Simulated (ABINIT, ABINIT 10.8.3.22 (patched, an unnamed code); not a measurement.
**K2S (Fm-3m): G0W0 with ABINIT, start to end**

Aim: the G0W0 gap of K2S (Fm-3m) on PBE, step by step.

Method: PBE and many-body steps on it, plane waves, in ABINIT 10.8.3.22 (patched build).

## 1. The starting structure

Symmetry: Fm-3m, No. 225, cubic system. The conventional cell has a = 7.391 Å, b = 7.391 Å, c = 7.391 Å, α = 90.00°, β = 90.00°, γ = 90.00°. Nearest to K lie 4 S at 3.20 Å. Nearest to S lie 8 K at 3.20 Å. Farther neighbours and most contacts between anions are not listed.

Structure file:

```cif
data_structure
_symmetry_space_group_name_H-M 'Fm-3m'
_symmetry_Int_Tables_number 225
_cell_length_a 7.3910
_cell_length_b 7.3910
_cell_length_c 7.3910
_cell_angle_alpha 90.000
_cell_angle_beta 90.000
_cell_angle_gamma 90.000
_cell_volume 403.75
loop_
_atom_site_label
_atom_site_type_symbol
_atom_site_symmetry_multiplicity
_atom_site_Wyckoff_symbol
_atom_site_fract_x
_atom_site_fract_y
_atom_site_fract_z
_atom_site_occupancy
K1 K 8 c 0.25000 0.75000 0.75000 1
S1 S 4 a 0.00000 0.00000 0.00000 1
```

The cell and positions come from the Crystallography Open Database and are kept as given unless a step says otherwise.

## 2. Ground state

This step: ABINIT 10.8.3.22 (patched build); DFT, PBE, plane waves, norm-conserving pseudopotentials.

The ground-state density comes first.

run.abi reads:

```
acell 3*1.0 Angstrom
rprim 
  -0.000000000000 3.695500000000 3.695500000000
  3.695500000000 -0.000000000000 3.695500000000
  3.695500000000 3.695500000000 -0.000000000000
ntypat 2
znucl 19 16
natom 3
typat 1 1 2
xred 
  0.250000000000 0.250000000000 0.250000000000
  0.750000000000 0.750000000000 0.750000000000
  0.000000000000 0.000000000000 0.000000000000
pp_dirpath "pseudos"
pseudos "K.upf, S.upf"
ecut 33
ngkpt 6 6 6
nshiftk 1
shiftk 0 0 0
kptopt 1
chksymbreak 0
nband 17
occopt 1
tolvrs 1e-10
nstep 60
prtwf 0
optforces 0
optstress 0
indata_prefix "in"
outdata_prefix "out"
tmpdata_prefix "tmp"
```

Run with:

```bash
$ abinit run.abi > log
```

Numbers of over 12 decimals in the logs are rounded to 6 here.

The log of the run:

```text
.Version 10.8.3.22 of ABINIT. v10.8.2 released Aug 2026.

 Symmetries : space group Fm -3 m (#225); Bravais cF (face-center cubic)
================================================================================
 Values of the parameters that define the memory need of the present run
     intxc =       0    ionmov =       0      iscf =       7    lmnmax =       6
     lnmax =       6     mgfft =      54  mpssoang =       3    mqgrid =    3001
     natom =       3  nloc_mem =       1    nspden =       1   nspinor =       1
    nsppol =       1      nsym =      48    n1xccc =    2501    ntypat =       2
    occopt =       1   xclevel =       2
-    mband =          17        mffmem =           1         mkmem =          16
       mpw =        6190          nfft =      157464          nkpt =          16
================================================================================
  Rough estimation (10% accuracy) of disk space for files :
================================================================================

--------------------------------------------------------------------------------
------------- Echo of variables that govern the present computation ------------
--------------------------------------------------------------------------------
 -outvars: echo values of preprocessed input variables --------
            acell      1.8897261259E+00  1.8897261259E+00  1.8897261259E+00 Bohr

      chksymbreak           0
             ecut      3.30000000E+01 Hartree
-          fftalg         112

              ixc     -101130
              kpt      0.00000000E+00  0.00000000E+00  0.00000000E+00
                       1.66666667E-01  0.00000000E+00  0.00000000E+00
                       3.33333333E-01  0.00000000E+00  0.00000000E+00
                       5.00000000E-01  0.00000000E+00  0.00000000E+00
                       1.66666667E-01  1.66666667E-01  0.00000000E+00
                       3.33333333E-01  1.66666667E-01  0.00000000E+00
                       5.00000000E-01  1.66666667E-01  0.00000000E+00
                      -3.33333333E-01  1.66666667E-01  0.00000000E+00
                      -1.66666667E-01  1.66666667E-01  0.00000000E+00
   [... 5 further rows ...]
                      -3.33333333E-01  3.33333333E-01  1.66666667E-01
                      -3.33333333E-01  5.00000000E-01  1.66666667E-01
         kptrlatt        6    0    0      0    6    0      0    0    6
          kptrlen      5.92568174E+01
P           mkmem          16
            natom           3
            nband          17
            ngfft          54      54      54
             nkpt          16
            nstep          60
             nsym          48
           ntypat           2
              occ      2.000000  2.000000  2.000000  2.000000  2.000000  2.000000
                       2.000000  2.000000  2.000000  2.000000  2.000000  2.000000
                       0.000000  0.000000  0.000000  0.000000  0.000000
        optforces           0
        optstress           0
            prtwf           0
            rprim     -0.0000000000E+00  3.6955000000E+00  3.6955000000E+00
[...]
spgroup         225

           tolvrs      1.00000000E-10

             xred      2.5000000000E-01  2.5000000000E-01  2.5000000000E-01
[...]
znucl       19.00000   16.00000

================================================================================

 chkinp: Checking input parameters for consistency.

================================================================================
== DATASET  1 ==================================================================
-   mpi_nproc: 1, omp_nthreads: -1 (-1 if OMP is not activated)

--- !DatasetInfo
iteration_state: {dtset: 1, }
dimensions: {natom: 3, nkpt: 16, mband: 17, nsppol: 1, nspinor: 1, nspden: 1, mpw: 6190, }
cutoff_energies: {ecut:  33.0, pawecutdg:  -1.0, }
electrons: {nelect:   2.40000000E+01, charge:   0.00000000E+00, occopt:   1.00000000E+00, tsmear:   1.00000000E-02, }

 Real(R)+Recip(G) space primitive vectors, cartesian coordinates (Bohr,Bohr^-1):
 R(1)=  0.0000000  6.9834829  6.9834829  G(1)= -0.0715975  0.0715975  0.0715975
 R(2)=  6.9834829  0.0000000  6.9834829  G(2)=  0.0715975 -0.0715975  0.0715975
 R(3)=  6.9834829  6.9834829  0.0000000  G(3)=  0.0715975  0.0715975 -0.0715975
 Unit cell volume ucvol=  6.8115542E+02 bohr^3
 Angles (23,13,12)=  6.00000000E+01  6.00000000E+01  6.00000000E+01 degrees

 getcut: wavevector=  0.0000  0.0000  0.0000  ngfft=  54  54  54
         ecut(hartree)=     33.000   => boxcut(ratio)=   2.11511

--- Pseudopotential description ------------------------------------------------
- K Generated using ONCVPSP code by D. R. Hamann
- 19.00000   9.00000  171031                  znucl, zion, pspdat
12 -101130 2 -1 2222                          pspcod,pspxc,lmax,lloc,mmax
     nproj     2     2     2
  pspatm : epsatm=    8.42413758
         --- l  ekb(1:nproj) -->
[...]
pspatm: atomic psp has been read  and splines computed

- S Generated using ONCVPSP code by D. R. Hamann
- 16.00000   6.00000  171031                  znucl, zion, pspdat
12 -101130 2 -1 1146                          pspcod,pspxc,lmax,lloc,mmax
     nproj     2     2     2
  pspatm : epsatm=    9.01821529
         --- l  ekb(1:nproj) -->
[...]
pspatm: atomic psp has been read  and splines computed

   6.20795771E+02                                ecore*ucvol(ha*bohr**3)
--------------------------------------------------------------------------------

_setup2: Arith. and geom. avg. npw (full set) are    6170.023    6170.008

================================================================================

--- !BeginCycle
iteration_state: {dtset: 1, }
solver: {iscf: 7, nstep: 60, nline: 4, wfoptalg: 0, }
tolerances: {tolvrs: 1.00E-10, }

     iter   Etot(hartree)      deltaE(h)  residm     vres2
 ETOT  1  -71.162727841318    -7.116E+01 3.729E-02 9.050E+02
 ETOT  2  -71.255172760298    -9.244E-02 1.017E-02 9.104E+01
 ETOT  3  -71.264903335252    -9.731E-03 2.040E-03 2.525E+00
 ETOT  4  -71.265058176642    -1.548E-04 1.296E-03 6.359E-02
 ETOT  5  -71.265060795038    -2.618E-06 9.894E-04 3.355E-03
 ETOT  6  -71.265060867956    -7.292E-08 2.894E-04 4.727E-04
 ETOT  7  -71.265060878474    -1.052E-08 3.807E-04 9.137E-05
 ETOT  8  -71.265060879995    -1.520E-09 2.096E-04 1.325E-05
 ETOT  9  -71.265060880232    -2.374E-10 2.088E-04 1.098E-07
 ETOT 10  -71.265060880236    -3.922E-12 1.701E-04 4.153E-09
 ETOT 11  -71.265060880238    -2.430E-12 1.900E-04 1.101E-10
 ETOT 12  -71.265060880236     2.601E-12 1.321E-04 9.507E-12

 At SCF step   12       vres2   =  9.51E-12 < tolvrs=  1.00E-10 =>converged.

--- !ResultsGS
iteration_state: {dtset: 1, }
comment   : Summary of ground state results
lattice_vectors:
- [ -0.0000000,   6.9834829,   6.9834829, ]
- [  6.9834829,  -0.0000000,   6.9834829, ]
- [  6.9834829,   6.9834829,  -0.0000000, ]
lattice_lengths: [   9.87614,    9.87614,    9.87614, ]
lattice_angles: [ 60.000,  60.000,  60.000, ] # degrees, (23, 13, 12)
lattice_volume:   6.8115542E+02
convergence: {deltae:  2.601E-12, res2:  9.507E-12, residm:  1.321E-04, diffor:  0.000E+00, }
etotal    :  -7.12650609E+01
entropy   :   0.00000000E+00
fermie    :   6.17436031E-02
cartesian_stress_tensor: null
pressure_GPa: null
xred      :
- [  2.5000E-01,   2.5000E-01,   2.5000E-01,  K]
- [  7.5000E-01,   7.5000E-01,   7.5000E-01,  K]
- [  0.0000E+00,   0.0000E+00,   0.0000E+00,  S]
cartesian_forces: null
force_length_stats: {min: null, max: null, mean: null, }

 Integrated electronic density in atomic spheres:
 ------------------------------------------------
 Atom  Sphere_radius  Integrated_density
[...]
2        2.00000          6.93116406
    3        2.00000          3.88367903
================================================================================

 ----iterations are completed or convergence reached----

 Mean square residual over all n,k,spin=   96.969E-08; max=  13.214E-05
 reduced coordinates (array xred) for    3 atoms
       0.250000000000      0.250000000000      0.250000000000
       0.750000000000      0.750000000000      0.750000000000
       0.000000000000      0.000000000000      0.000000000000
 rms dE/dt=  0.0000E+00; max dE/dt=  0.0000E+00; dE/dt below (all hartree)
    1       0.000000000000      0.000000000000      0.000000000000
    2       0.000000000000      0.000000000000      0.000000000000
    3       0.000000000000      0.000000000000      0.000000000000

 cartesian coordinates (angstrom) at end:
    1      1.847750     1.847750     1.847750
    2      5.543250     5.543250     5.543250
    3      0.000000     0.000000     0.000000
 length scales=  1.889726125908  1.889726125908  1.889726125908 bohr
              =  1.000000000000  1.000000000000  1.000000000000 angstroms
 prteigrs : about to open file out_EIG
 Fermi (or HOMO) energy (hartree) =   0.06174   Average Vxc (hartree)=  -0.27336
 Eigenvalues (hartree) for nkpt=  16  k points:
 kpt#   1, nband= 17, wtk=  0.00463, kpt=  0.0000  0.0000  0.0000 (reduced coord)
  -1.01174   -1.00865   -0.40887   -0.40887   -0.40887   -0.40001   -0.40001   -0.40001
  -0.29173    0.05434    0.05434    0.05434    0.14977    0.26265    0.26265    0.33668
   0.33668
 prteigrs : prtvol=0 or 1, do not print more k-points.

--- !EnergyTerms
iteration_state     : {dtset: 1, }
comment             : Components of total free energy in Hartree
kinetic             :  2.44997595901756E+01
hartree             :  1.69040891048403E+01
xc                  : -1.60388693117639E+01
Ewald energy        : -4.50189971773756E+01
psp_core            :  9.11386376255491E-01
local_psp           : -6.24657412572781E+01
non_local_psp       :  9.94331179491057E+00
total_energy        : -7.12650608802357E+01
total_energy_eV     : -1.93922109745544E+03
band_energy         : -9.16122722763169E+00

== END DATASET(S) ==============================================================
================================================================================

 -outvars: echo values of variables after computation  --------
           etotal     -7.1265060880E+01
            nband          17
             nkpt          16
          spgroup         225
 [... the other variables as echoed above ...]

 Calculation completed.
```

Elapsed: 56 s, on 1 MPI rank of Arm Neoverse V2, shared host; peak memory 0.13 GiB.

This step gave:

```yaml
total_energy: -1939.2211 eV
gap: 2.395 eV
k_of_the_valence_top: 0.5, 0.5, 0
k_of_the_conduction_bottom: 0, 0, 0
least_direct_gap: 2.597 eV
```

The gap is indirect, with the least direct gap 0.20 eV higher.

(Continued in part 2 of 3.)

[Paths, hosts, dates, memory and timing lines, banners, echoed tables and standing remarks are left out of the program output.]

[Logs are printed without paths, hosts, clocks, repeated set-up lines and the standing remarks that a program may print on its own settings, such as how far it seeks lower states.]

[Runs of the session that timed out or met a known fault of the program may be left out.]

[Hosts, paths, dates, database ids (printed as entryN), source tags and the programs' standing remarks are cut or masked in the printed files.]

[G0W0 gaps are taken among the corrected bands and points alone; a level outside them can change the order at an edge.]

[Where the unnamed code stands beside ABINIT at settings called matched, ABINIT's density can come from a denser mesh and the files from another edition; pairs whose starting gaps differed by over 0.03 eV were left out, so agreement reads better than it is.]
